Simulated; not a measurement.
## What other settings do to the phonons of Ba (Pm-3m, 1 atom in the cell)

Which inputs matter for the phonons of Ba (Pm-3m, 1 atom in the cell), and which break the run?

Program: an electronic-structure code. Level of theory: DFT LDA, scalar-relativistic, plane waves, norm-conserving pseudopotentials. Results are calculated unless marked as measured.

This is not the structure that Ba takes at ambient pressure and room temperature (bcc); it is a model or a phase of other conditions.

## (1) The starting structure

Symmetry: Pm-3m, No. 221, cubic system. Conventional cell: a = 3.705 Å, b = 3.705 Å, c = 3.705 Å, α = 90.00°, β = 90.00°, γ = 90.00°. Ba has 6 Ba at 3.70 Å nearest.

## (2) Response at finite wavevector

The cell comes from relaxations at this level that are not shown. Stability and thermal properties need the whole zone. Linear response on a 4×4×4 q mesh gives force constants as far as a supercell of that size would.

input.yaml reads:

```yaml
crystal:
  lattice:
    - [3.7046682352, 0.0, 0.0]
    - [0.0, 3.7046682352, 0.0]
    - [0.0, 0.0, 3.7048958767]
  atoms:
    - { symbol: Ba, position: [0.5, 0.5, 0.5] }
kpoints:
  mp_grid: { grid: [12, 12, 12] }
hamiltonian:
  xc: lda
  pseudopotentials: { kind: nc }
scf:
  occupations: { method: methfessel_paxton, width: 0.15 }
output:
  eigenvalues: true
phonons:
  method: dfpt
  qmesh: [4, 4, 4]
  temperatures: { t_max: 1000, t_step: 50 }
  qpath:
    path:
      - [[0.0, 0.0, 0.0], [0.0, 0.49998976, 0.0], [0.49998976, 0.49998976, 0.0], [0.0, 0.0, 0.0], [0.49998976, 0.49998976, 0.50002048], [0.0, 0.49998976, 0.0]]
      - [[0.49998976, 0.49998976, 0.50002048], [0.49998976, 0.49998976, 0.0]]
    npoints: 10
```

On the command line:

```console
dft run input.yaml --threads 4 --pin off --max-ram 7168MiB --backend cpu --events-out ev --progress --plain --runs-dir out
```

What it wrote:

```text
Engine: dft, aarch64-unknown-linux-gnu
Pseudopotentials: kind: nc
Pseudopotential: Ba, nc, valence charge 10, recommended cutoff 770 eV (normal), Ba.nc.paw (PseudoDojo's, or run here from an input of PseudoDojo's: the run reads no file of this project's for it)
Functional definition: SPW92
  exchange = slater_x
  correlation = pw_c
Crystal: 1 atoms, lattice volume = 50.848 Å³
Basis set: ecut = 770 eV, 2517 PW (Γ), exchange–correlation on 72×72×72 points (8 copies of the dense FFT grid, shifted against one another)
Bands: 9, of which v1, the nominal top of the filled ones, is band 5 counted from 1 (4 counted from 0)
Symmetry: 16 space group operations
k-points: 196 of 1728
Non-local potential: Ba, projectors of the file, l = 0: 2, l = 1: 2, l = 2: 2, l = 3: 2
Initial density: superposition of atomic densities (chi_scale 0.1, normalization cell)
Initial wavefunctions: pseudopotential atomic-orbital guess
Functional: x = slater, c = lda
SCF iter   1: F=—  HF=-763.768661 eV  |F-HF|=—  |Δ(HF+E_count)|=         —  Δρ=9.48e-3  dr2=5.18e-2  ethr=3.10e-3  ⟨swp⟩=11.1  Hψ=23727  notcnv=0
preconditioner: auto → none  [metal: Δε(μ)=0.076 eV  Ē_g=12.842 eV  σ=0.150 eV  W_gap=0.41  n_scr=6 (ndim 8)  ℏωp=14.7 eV  f_vac=0.000  D(μ)=0.50/eV (n_scr^D=0)  sad-step TF]
SCF iter   2: F=—  HF=-763.761723 eV  |F-HF|=—  |Δ(HF+E_count)|=   6.94e-3  S|Δr|=    0.00e0  Δρ=5.71e-3  dr2=2.33e-2  ethr=5.18e-4  ⟨swp⟩=1.2  Hψ=3388  notcnv=0
SCF iter   3: F=—  HF=-763.756575 eV  |F-HF|=—  |Δ(HF+E_count)|=   5.15e-3  S|Δr|=    0.00e0  Δρ=1.14e-3  dr2=5.87e-4  ethr=2.33e-4  ⟨swp⟩=2.5  Hψ=2824  notcnv=0
SCF iter   4: F=—  HF=-763.756354 eV  |F-HF|=—  |Δ(HF+E_count)|=   2.20e-4  S|Δr|=    0.00e0  Δρ=1.96e-4  dr2=3.54e-5  ethr=5.87e-6  ⟨swp⟩=2.0  Hψ=2776  notcnv=0
SCF iter   5: F=—  HF=-763.756343 eV  |F-HF|=—  |Δ(HF+E_count)|=   1.17e-5  S|Δr|=    0.00e0  Δρ=5.67e-5  dr2=2.41e-6  ethr=3.54e-7  ⟨swp⟩=2.9  Hψ=2858  notcnv=0
SCF iter   6: F=—  HF=-763.756343 eV  |F-HF|=—  |Δ(HF+E_count)|=   2.30e-7  S|Δr|=    0.00e0  Δρ=1.14e-5  dr2=9.83e-8  ethr=2.41e-8  ⟨swp⟩=2.3  Hψ=2719  notcnv=0
SCF iter   7: F=—  HF=-763.756341 eV  |F-HF|=—  |Δ(HF+E_count)|=   1.72e-6  S|Δr|=    0.00e0  Δρ=1.79e-6  dr2=2.52e-9  ethr=9.83e-10  ⟨swp⟩=2.6  Hψ=2910  notcnv=0
SCF iter   8: F=—  HF=-763.756341 eV  |F-HF|=—  |Δ(HF+E_count)|=  6.49e-10  S|Δr|=    0.00e0  Δρ=1.99e-7  dr2=1.93e-11  ethr=2.52e-11  ⟨swp⟩=2.7  Hψ=2906  notcnv=0
SCF iter   9: F=-763.756341 eV  HF=-763.756341 eV  |F-HF|=3.41e-13  |Δ(HF+E_count)|=  1.48e-12  S|Δr|=    0.00e0  Δρ=3.05e-8  dr2=2.18e-13  ethr=1.00e-12  ⟨swp⟩=14.0  Hψ=17556  notcnv=0
SCF 1 converged in 9 iterations: F = -763.756341 eV  dr2 = 2.18e-13
NSCF: frozen V_eff on 196 k-points
WARN: eigensolver did not converge in 5 slots of this pass, the one above among them; of largest residual over every band (k=195): 1 band(s) unlocked (lowest unlocked band 8, counted from 0; max residual 4.11e-3 eV among the unlocked bands, 4.11e-3 eV over every band); of lowest unlocked band (k=0): band 8
NSCF: frozen V_eff on 343 k-points
DFPT response loops at q = (0, 0, 0) (fractional): preconditioner auto → Kerker (q_TF=auto, 2.081 Å⁻¹) (partly filled bands, converged f_vac=0.000); β = 1.00, the filter's whole step (`scf.mixing.beta` (0.50) is not read by the response loops under this deck's `scf.mixing.preconditioner`; to damp them name `kerker` or `kerker_dos`, under which they read `scf.mixing.beta`, and type it under 1.00, their step now; both keys bind the ground state too); Broyden in place of MSR1
NSCF: frozen V_eff on 1176 k-points
DFPT response loops at q = (0, 0, 0.25) (fractional): mixed as the last ones told, above
NSCF: frozen V_eff on 686 k-points
DFPT response loops at q = (0, 0, -0.5) (fractional): mixed as the last ones told, above
NSCF: frozen V_eff on 1176 k-points
DFPT response loops at q = (0, 0.25, 0) (fractional): mixed as the last ones told, above
NSCF: frozen V_eff on 2016 k-points
DFPT response loops at q = (0, 0.25, 0.25) (fractional): mixed as the last ones told, above
NSCF: frozen V_eff on 1176 k-points
DFPT response loops at q = (0, 0.25, -0.5) (fractional): mixed as the last ones told, above
NSCF: frozen V_eff on 686 k-points
DFPT response loops at q = (0, -0.5, 0) (fractional): mixed as the last ones told, above
NSCF: frozen V_eff on 1176 k-points
DFPT response loops at q = (0, -0.5, 0.25) (fractional): mixed as the last ones told, above
NSCF: frozen V_eff on 686 k-points
DFPT response loops at q = (0, -0.5, -0.5) (fractional): mixed as the last ones told, above
NSCF: frozen V_eff on 2016 k-points
DFPT response loops at q = (0.25, 0.25, 0) (fractional): mixed as the last ones told, above
NSCF: frozen V_eff on 3456 k-points
DFPT response loops at q = (0.25, 0.25, 0.25) (fractional): mixed as the last ones told, above
NSCF: frozen V_eff on 2016 k-points
DFPT response loops at q = (0.25, 0.25, -0.5) (fractional): mixed as the last ones told, above
NSCF: frozen V_eff on 1176 k-points
DFPT response loops at q = (0.25, -0.5, 0) (fractional): mixed as the last ones told, above
NSCF: frozen V_eff on 2016 k-points
DFPT response loops at q = (0.25, -0.5, 0.25) (fractional): mixed as the last ones told, above
NSCF: frozen V_eff on 1176 k-points
DFPT response loops at q = (0.25, -0.5, -0.5) (fractional): mixed as the last ones told, above
NSCF: frozen V_eff on 686 k-points
DFPT response loops at q = (-0.5, -0.5, 0) (fractional): mixed as the last ones told, above
NSCF: frozen V_eff on 1176 k-points
DFPT response loops at q = (-0.5, -0.5, 0.25) (fractional): mixed as the last ones told, above
NSCF: frozen V_eff on 686 k-points
DFPT response loops at q = (-0.5, -0.5, -0.5) (fractional): mixed as the last ones told, above
SCF converged after 9 iterations
Stability not checked: this state was not tested for a lower state beside it, because cold or Methfessel-Paxton smearing, or corrected tetrahedra, fill the levels in a way that the test cannot read (fill_not_monotonic; see scf.lower_state_search)
Free energy (F): -763.756341 eV
Harris-Foulkes:  -763.756341 eV  (|F-HF|=3.41e-13)
Internal energy: -763.759043 eV  (E = F + TS)
E sigma→0 (E₀):  -763.757017 eV
Entropy (-TS):   0.002701 eV (2.701 meV/atom)
Fermi energy:    7.275064 eV
--- Per-component energies (eV) ---
  E_band       = -69.873617
  E_kinetic    = 178.169801
  E_local      = -425.925536  (includes V_loc(G=0)·N_el)
  E_nonlocal   = 107.960885
  E_hartree    = 105.594703
  E_xc         = -178.156740
  E_vxc        = -141.268175  (∫ρ·V_xc dr)
  E_ewald      = -551.402155
  E_smearing   = 0.002701  (= −TS)
  E_closure    = 0.000000  (closes the sum)
  Σ components = -763.756341   (vs F -763.756341, Δ=0.00e0)
--- Band table (eV; the first three rows and the last of 196) ---
  k-point 0: bands = ["-21.6864", "-6.2083", "-6.2080", "-6.2080", "4.7266", "7.1535", "7.1536", "13.2233", "13.2233"]
  k-point 1: bands = ["-21.6784", "-6.3017", "-6.2001", "-6.2001", "4.8579", "7.1912", "7.3087", "12.6357", "12.6357"]
  k-point 2: bands = ["-21.6565", "-6.5460", "-6.1785", "-6.1785", "5.1989", "7.2987", "7.7548", "11.9174", "11.9174"]
  k-point 195: bands = ["-21.3329", "-7.0632", "-7.0632", "-7.0629", "7.0901", "7.0906", "7.0906", "10.7716", "13.4404"]
--- Phonons (Γ-DFPT): 2 representative perturbations + reference (Σ response iterations 4) ---
  ASR residual: 1.319e-4 → 0.000e0 eV/Å²; symmetrization residual: 2.711e-20 eV/Å²
  ASR residual per site (eV/Å²): 1.32e-4
  Γ frequencies (cm⁻¹): 0.00 0.00 0.00
--- Phonons (arbitrary-q DFPT): 18 irreducible q on the 4×4×4 mesh ---
  q = [0.0000, 0.0000, 0.0000] (star 1, of the zone-centre solve; hermiticity 5.70e-33, symmetrization 4.11e-16): 0.00 0.00 0.00
  q = [0.0000, 0.0000, 0.2500] (star 2, 2 solved perturbations in 924 linear systems a pass and spin channel, the states on 588 of 1728 k-point pairs; hermiticity 8.16e-14, symmetrization 8.97e-15, the responses' own estimated error 1.5e-4 eV/Å²): -19.81 -19.81 57.86
  q = [0.0000, 0.0000, -0.5000] (star 1, 2 solved perturbations in 539 linear systems a pass and spin channel, the states on 343 of 1728 k-point pairs; hermiticity 3.59e-14, symmetrization 6.48e-14, the responses' own estimated error 1.3e-4 eV/Å²): -30.15 -30.15 76.56
  q = [0.0000, 0.2500, 0.0000] (star 4, 3 solved perturbations on 588 of 1728 k-point pairs; hermiticity 6.57e-14, symmetrization 1.22e-14, the responses' own estimated error 1.5e-4 eV/Å²): -19.81 -19.81 57.86
  q = [0.0000, 0.2500, 0.2500] (star 8, 3 solved perturbations on 1008 of 1728 k-point pairs; hermiticity 1.46e-6, symmetrization 7.43e-15, the responses' own estimated error 1.4e-4 eV/Å²): -30.10 51.30 52.25
  q = [0.0000, 0.2500, -0.5000] (star 4, 3 solved perturbations on 588 of 1728 k-point pairs; hermiticity 4.59e-14, symmetrization 2.86e-14, the responses' own estimated error 1.3e-4 eV/Å²): -41.71 42.99 70.69
  q = [0.0000, -0.5000, 0.0000] (star 2, 3 solved perturbations on 343 of 1728 k-point pairs; hermiticity 3.25e-14, symmetrization 1.17e-15, the responses' own estimated error 1.4e-4 eV/Å²): -30.15 -30.15 76.57
  q = [0.0000, -0.5000, 0.2500] (star 4, 3 solved perturbations on 588 of 1728 k-point pairs; hermiticity 5.83e-14, symmetrization 9.36e-15, the responses' own estimated error 1.4e-4 eV/Å²): -41.71 42.98 70.69
  q = [0.0000, -0.5000, -0.5000] (star 2, 3 solved perturbations on 343 of 1728 k-point pairs; hermiticity 7.20e-14, symmetrization 5.15e-15, the responses' own estimated error 2.0e-4 eV/Å²): -47.99 66.99 66.99
  q = [0.2500, 0.2500, 0.0000] (star 4, 2 solved perturbations in 1554 linear systems a pass and spin channel, the states on 1008 of 1728 k-point pairs; hermiticity 7.00e-14, symmetrization 5.26e-14, the responses' own estimated error 1.3e-4 eV/Å²): -30.11 51.30 52.25
  q = [0.2500, 0.2500, 0.2500] (star 8, 2 solved perturbations in 2664 linear systems a pass and spin channel, the states on 1728 of 1728 k-point pairs; hermiticity 6.91e-8, symmetrization 7.22e-13, the responses' own estimated error 1.4e-4 eV/Å²): 38.23 43.37 43.38
  q = [0.2500, 0.2500, -0.5000] (star 4, 2 solved perturbations in 1554 linear systems a pass and spin channel, the states on 1008 of 1728 k-point pairs; hermiticity 1.23e-14, symmetrization 8.22e-14, the responses' own estimated error 1.8e-4 eV/Å²): -7.00 34.87 58.51
  q = [0.2500, -0.5000, 0.0000] (star 4, 3 solved perturbations on 588 of 1728 k-point pairs; hermiticity 4.97e-14, symmetrization 3.65e-14, the responses' own estimated error 1.4e-4 eV/Å²): -41.72 42.99 70.69
  q = [0.2500, -0.5000, 0.2500] (star 8, 3 solved perturbations on 1008 of 1728 k-point pairs; hermiticity 1.14e-7, symmetrization 1.93e-14, the responses' own estimated error 1.9e-4 eV/Å²): -7.00 34.85 58.52
  q = [0.2500, -0.5000, -0.5000] (star 4, 3 solved perturbations on 588 of 1728 k-point pairs; hermiticity 1.13e-13, symmetrization 6.46e-14, the responses' own estimated error 1.4e-4 eV/Å²): 6.12 47.13 47.14
  q = [-0.5000, -0.5000, 0.0000] (star 1, 2 solved perturbations in 539 linear systems a pass and spin channel, the states on 343 of 1728 k-point pairs; hermiticity 6.81e-14, symmetrization 2.38e-13, the responses' own estimated error 1.9e-4 eV/Å²): -48.00 66.99 66.99
  q = [-0.5000, -0.5000, 0.2500] (star 2, 2 solved perturbations in 924 linear systems a pass and spin channel, the states on 588 of 1728 k-point pairs; hermiticity 1.95e-13, symmetrization 1.07e-13, the responses' own estimated error 1.2e-4 eV/Å²): 6.02 47.14 47.14
  q = [-0.5000, -0.5000, -0.5000] (star 1, 2 solved perturbations in 539 linear systems a pass and spin channel, the states on 343 of 1728 k-point pairs; hermiticity 8.22e-13, symmetrization 2.69e-13, the responses' own estimated error 1.3e-4 eV/Å²): 22.84 22.87 22.87
  sum rule: each row above includes the acoustic sum rule's correction from the zone centre's row sums; it moved no ω² by more than (0.51 cm⁻¹)²
  mesh force constants: q→R imaginary residual 0.00e0; ASR residual 1.319e-4 → 0.000e0 eV/Å²; symmetrization residual 3.331e-16 eV/Å²
  interpolated dispersion: 62 rows × 3 modes
  density of states and harmonic sums: on the 20×20×20 q-mesh, interpolated from the force constants of a 4×4×4 supercell (no non-analytic term)
  largest difference from the sums on the solved wave vectors: F 4.71e-2 eV, S 5.75e-5 and C_V 1.09e-5 eV/K
  zero-point energy: 0.006139 eV/cell   skipped modes (ω ≤ 0): 627, of them read as no rigid motion or as one in doubt: 624 (8.171e-1 modes/cell left out, lowest -48.00 cm⁻¹)   left out of the sums: 2.72e-1 of the cell's modes: C_V's classical limit lies that fraction below 3 k_B per atom; for a crystal, a wire or a layer, F and S can be off by more, and a phonons.interpolated_qmesh denser along its periods is the remedy for the sampling
```

Elapsed: 4.8 min, on 4 threads of Arm Neoverse V2, shared host; peak memory 3.6 GiB.

The column dr2 measures how far the density is from self-consistency, as an energy; F and HF (Harris–Foulkes) agree once it is small.

Numbers from this step:

| Item | Value |
| --- | --- |
| volume per atom | 50.85 Å³ |
| gap on the k-mesh | 0 eV |
| sum-rule residual before enforcement | 1.32e-4 eV/Å² |
| lowest frequency on the path | -48.00 cm⁻¹ |
| highest frequency on the path or at a solved wavevector | 76.6 cm⁻¹ |
| lowest mode on the q mesh (acoustic modes at Γ apart) | -48 cm⁻¹ |

Frequencies (cm⁻¹) solved at each irreducible wavevector; negative means imaginary. Frequencies by wavevector, by row:

```
q in reciprocal lattice units  star  mode 1  mode 2  mode 3
                        0 0 0     1       0       0       0
                     0 0 0.25     2   -19.8   -19.8    57.9
                     0 0 -0.5     1   -30.1   -30.1    76.6
                     0 0.25 0     4   -19.8   -19.8    57.9
                  0 0.25 0.25     8   -30.1    51.3    52.2
                  0 0.25 -0.5     4   -41.7      43    70.7
                     0 -0.5 0     2   -30.1   -30.1    76.6
                  0 -0.5 0.25     4   -41.7      43    70.7
                  0 -0.5 -0.5     2     -48      67      67
                  0.25 0.25 0     4   -30.1    51.3    52.2
               0.25 0.25 0.25     8    38.2    43.4    43.4
               0.25 0.25 -0.5     4      -7    34.9    58.5
                  0.25 -0.5 0     4   -41.7      43    70.7
               0.25 -0.5 0.25     8      -7    34.9    58.5
               0.25 -0.5 -0.5     4     6.1    47.1    47.1
                  -0.5 -0.5 0     1     -48      67      67
               -0.5 -0.5 0.25     2       6    47.1    47.1
               -0.5 -0.5 -0.5     1    22.8    22.9    22.9
```

Symmetry leaves 18 wavevectors to solve. The lowest mode among them, the acoustic zeros apart, lies at q = (-0.5, -0.5, 0) and is imaginary, 48.0i cm⁻¹, so the energy falls along it.

## (3) Test: finite displacements in the unit cell alone

The change under test: finite displacements in the unit cell alone. Against the base run the input also has a cap on SCF iterations.

input.yaml, the sections that differ from step 2:

```yaml
scf:
  occupations: { method: methfessel_paxton, width: 0.15 }
  max_iter: 50
phonons:
  method: fd
# crystal, kpoints, hamiltonian, output: as in step 2
```

What it wrote:

```text
Error: invalid value for `phonons.supercell`: required by the finite-displacement method on a deck with neither qmesh nor qpoints — the diagonal repeat sets the real-space truncation of the force constants; set supercell: [n1, n2, n3], or qmesh: [n1, n2, n3] to solve the wavevectors of that mesh each in its own smallest supercell, or method: dfpt for the supercell-free response
```

Run time: 0.01 s. Hardware: 4 threads; peak memory 0.1 GiB.

The program refused the input before any cycle.

The program's message: “Error: invalid value for `phonons.supercell`: required by the finite-displacement method on a deck with neither qmesh nor qpoints — the diagonal repeat sets the real-space truncation of the force cons …”

The fault put into the input: finite displacements without a supercell.

## (4) Test: SCF threshold 1e-07 eV

The change under test: SCF threshold 1e-07 eV. Left out, the threshold of a response run is 1e-10 eV or tighter, since second derivatives need a tighter ground state than energies do; the typed value is looser. Against the base run the input also has a 2×2×2 q mesh.

input.yaml, the sections that differ from step 3:

```yaml
scf:
  occupations: { method: methfessel_paxton, width: 0.15 }
  convergence: { dr2_threshold: 1.0e-07 }
phonons:
  method: dfpt
  qmesh: [2, 2, 2]
  temperatures: { t_max: 1000, t_step: 50 }
  qpath:
    path:
      - [[0.0, 0.0, 0.0], [0.0, 0.49998976, 0.0], [0.49998976, 0.49998976, 0.0], [0.0, 0.0, 0.0], [0.49998976, 0.49998976, 0.50002048], [0.0, 0.49998976, 0.0]]
      - [[0.49998976, 0.49998976, 0.50002048], [0.49998976, 0.49998976, 0.0]]
    npoints: 10
# crystal, kpoints, hamiltonian, output: as in step 3
```

What it wrote:

```text
[...]
Crystal: 1 atoms, lattice volume = 50.848 Å³
Basis set: ecut = 770 eV, 2517 PW (Γ), exchange–correlation on 72×72×72 points (8 copies of the dense FFT grid, shifted against one another)
Bands: 9, of which v1, the nominal top of the filled ones, is band 5 counted from 1 (4 counted from 0)
Symmetry: 16 space group operations
k-points: 196 of 1728
[...]
SCF iter   1: F=—  HF=-763.768661 eV  |F-HF|=—  |Δ(HF+E_count)|=         —  Δρ=9.48e-3  dr2=5.18e-2  ethr=3.10e-3  ⟨swp⟩=11.1  Hψ=23727  notcnv=0
[...]
SCF iter   7: F=-763.756341 eV  HF=-763.756341 eV  |F-HF|=1.73e-9  |Δ(HF+E_count)|=   4.60e-8  S|Δr|=    0.00e0  Δρ=1.66e-6  dr2=2.42e-9  ethr=1.00e-9  ⟨swp⟩=10.2  Hψ=10806  notcnv=0
SCF 1 converged in 7 iterations: F = -763.756341 eV  dr2 = 2.42e-9
NSCF: frozen V_eff on 196 k-points
[...]
SCF converged after 7 iterations
[...]
Free energy (F): -763.756341 eV
[...]
Internal energy: -763.759042 eV  (E = F + TS)
E sigma→0 (E₀):  -763.757017 eV
Entropy (-TS):   0.002701 eV (2.701 meV/atom)
Fermi energy:    7.275079 eV
[...]
--- Band table (eV; the first three rows and the last of 196) ---
[...]
ASR residual: 4.078e-3 → 0.000e0 eV/Å²; symmetrization residual: 6.505e-19 eV/Å²
  ASR residual per site (eV/Å²): 4.08e-3
  Γ frequencies (cm⁻¹): 0.00 0.00 0.00
--- Phonons (arbitrary-q DFPT): 6 irreducible q on the 2×2×2 mesh ---
[...]
interpolated dispersion: 62 rows × 3 modes
[...]
```

Elapsed: 97 s, on 4 threads; peak memory 1.1 GiB; 6.4 min of CPU time.

This step gave:

| Item | Value |
| --- | --- |
| sum-rule residual before enforcement | 0.004078 eV/Å² |

Frequencies (cm⁻¹) solved at each irreducible wavevector; negative means imaginary. Frequencies by wavevector, by row:

```
q in reciprocal lattice units  star  mode 1  mode 2  mode 3
                        0 0 0     1       0       0       0
                     0 0 -0.5     1   -30.1   -30.1    76.6
                     0 -0.5 0     2   -30.1   -30.1    76.6
                  0 -0.5 -0.5     2     -48      67      67
                  -0.5 -0.5 0     1     -48      67      67
               -0.5 -0.5 -0.5     1    22.8    22.9    22.9
```

With SCF threshold 1e-07 eV the modes at the wavevectors that both meshes hold move by less than 0.1 cm⁻¹.

[end of part 1 of 2]

[Logs are printed without paths, hosts, clocks, repeated set-up lines and the standing remarks that a program may print on its own settings, such as how far it seeks lower states.]

[Hosts, paths, dates, database ids (printed as entryN), source tags and the programs' standing remarks are cut or masked in the printed files.]
